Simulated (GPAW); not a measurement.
# Calculated records

```
Quasiparticle gap of SbSI (Pnma) in GPAW
1.0
     8.49000    0.00000    0.00000
     0.00000    4.16000    0.00000
     0.00000    0.00000   10.10000
Sb S I
4 4 4
Direct
  0.11800 0.25000 0.87000
  0.88200 0.75000 0.13000
  0.61800 0.25000 0.63000
  0.38200 0.75000 0.37000
  0.83500 0.25000 0.94000
  0.16500 0.75000 0.06000
  0.33500 0.25000 0.56000
  0.66500 0.75000 0.44000
  0.51500 0.25000 0.17500
  0.48500 0.75000 0.82500
  0.01500 0.25000 0.32500
  0.98500 0.75000 0.67500
# method: DFT, LDA, plane waves, PAW (and 1 further level or step)
# program: GPAW 26.7.0
# settings of one run: cutoff 450 eV, GPAW PAW setups 1.2.1 data release, 2×4×2 k-mesh, nbands 434
# cost: 4 runs, 41 min in all on 8 MPI ranks of Arm Neoverse V1, shared host (the runs of this entry)
# notes: The database entry behind the starting cell differs from later determinations by our own check (chain axis about 1.5 % long). The cell and positions come from the Crystallography Open Database and are kept as given unless a step says otherwise. Limits: no spin-orbit coupling. Bands and cutoff are finite, so the gap is not at the basis limit. The miss can reach some tenths of an eV and take either sign; the mesh is an error of its own. The 2×4×2 mesh is coarse for this cell, which bears on the long-range parts of exchange and screening.
# LDA gap: 1.46 eV, indirect
# G0W0 gap on the mesh: 2.08 eV
# GW settings: 2×4×2 mesh, 424 bands, screening to 65 eV, Godby-Needs plasmon pole
# known limits: not at the basis limit; no spin-orbit coupling; coarse k mesh
```

[Paths, hosts, dates, memory and timing lines, banners, echoed tables and standing remarks are left out of the program output.]

[Logs are printed without paths, hosts, clocks, repeated set-up lines and the standing remarks that a program may print on its own settings, such as how far it seeks lower states.]

[Runs of the session that timed out or met a known fault of the program may be left out.]

[Hosts, paths, dates, database ids (printed as entryN), source tags and the programs' standing remarks are cut or masked in the printed files.]
